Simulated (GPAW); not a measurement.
Planning a run of GPAW 26.7.0 on SnS2. The input:

```python
import json
import numpy as np
from gpaw.mpi import world
from gpaw.response.g0w0 import G0W0

gw = G0W0('full.gpw',
    filename='gw',
    kpts=[0, 3, 22],
    bands=(11, 15),
    ecut=24,
    nbands=42,
    truncation='2D',
    integrate_gamma='sphere',
    q0_correction=True,
    frequencies={'type': 'nonlinear', 'domega0': 0.15, 'omega2': 15.0},
    eta=0.1,
    nblocksmax=True)
gw.calculate()
res = {mode: {k: v for k, v in r.items() if k != 'sigma_eskwn'}
       for mode, r in gw.all_results.items()}

if world.rank == 0:
    with open('result.json', 'w') as f:
        json.dump(res, f, default=lambda x: x.tolist())
```

The database entry behind the starting cell differs from later determinations by our own check (c about 0.5 % short), so it need not match the best structure at ambient conditions.

```sh
mpirun -n 4 gpaw python run.py
```

The stored states that it reads are on a 15×15×1 mesh. The cell holds 3 atoms: 1 Sn and 2 S. Cell: a = 3.639 Å, b = 3.639 Å, c = 13.900 Å, α = 90.0°, β = 90.0°, γ = 120.0°. It derives from SnS2. Vacuum lies along c.

How long will it take on 4 MPI ranks of Arm Neoverse V1, shared host, and how much memory?

It took 5.4 min; on shared hardware allow 2.7 min to 11 min. Peak host memory was 2.8 GiB.

The screening grows as filled bands × empty bands × pairs of k points, times the square of the screening basis for the matrix.

[Paths, hosts, dates, memory and timing lines, banners, echoed tables and standing remarks are left out of the program output.]

[Logs are printed without paths, hosts, clocks, repeated set-up lines and the standing remarks that a program may print on its own settings, such as how far it seeks lower states.]

[Runs of the session that timed out or met a known fault of the program may be left out.]

[Hosts, paths, dates, database ids (printed as entryN), source tags and the programs' standing remarks are cut or masked in the printed files.]
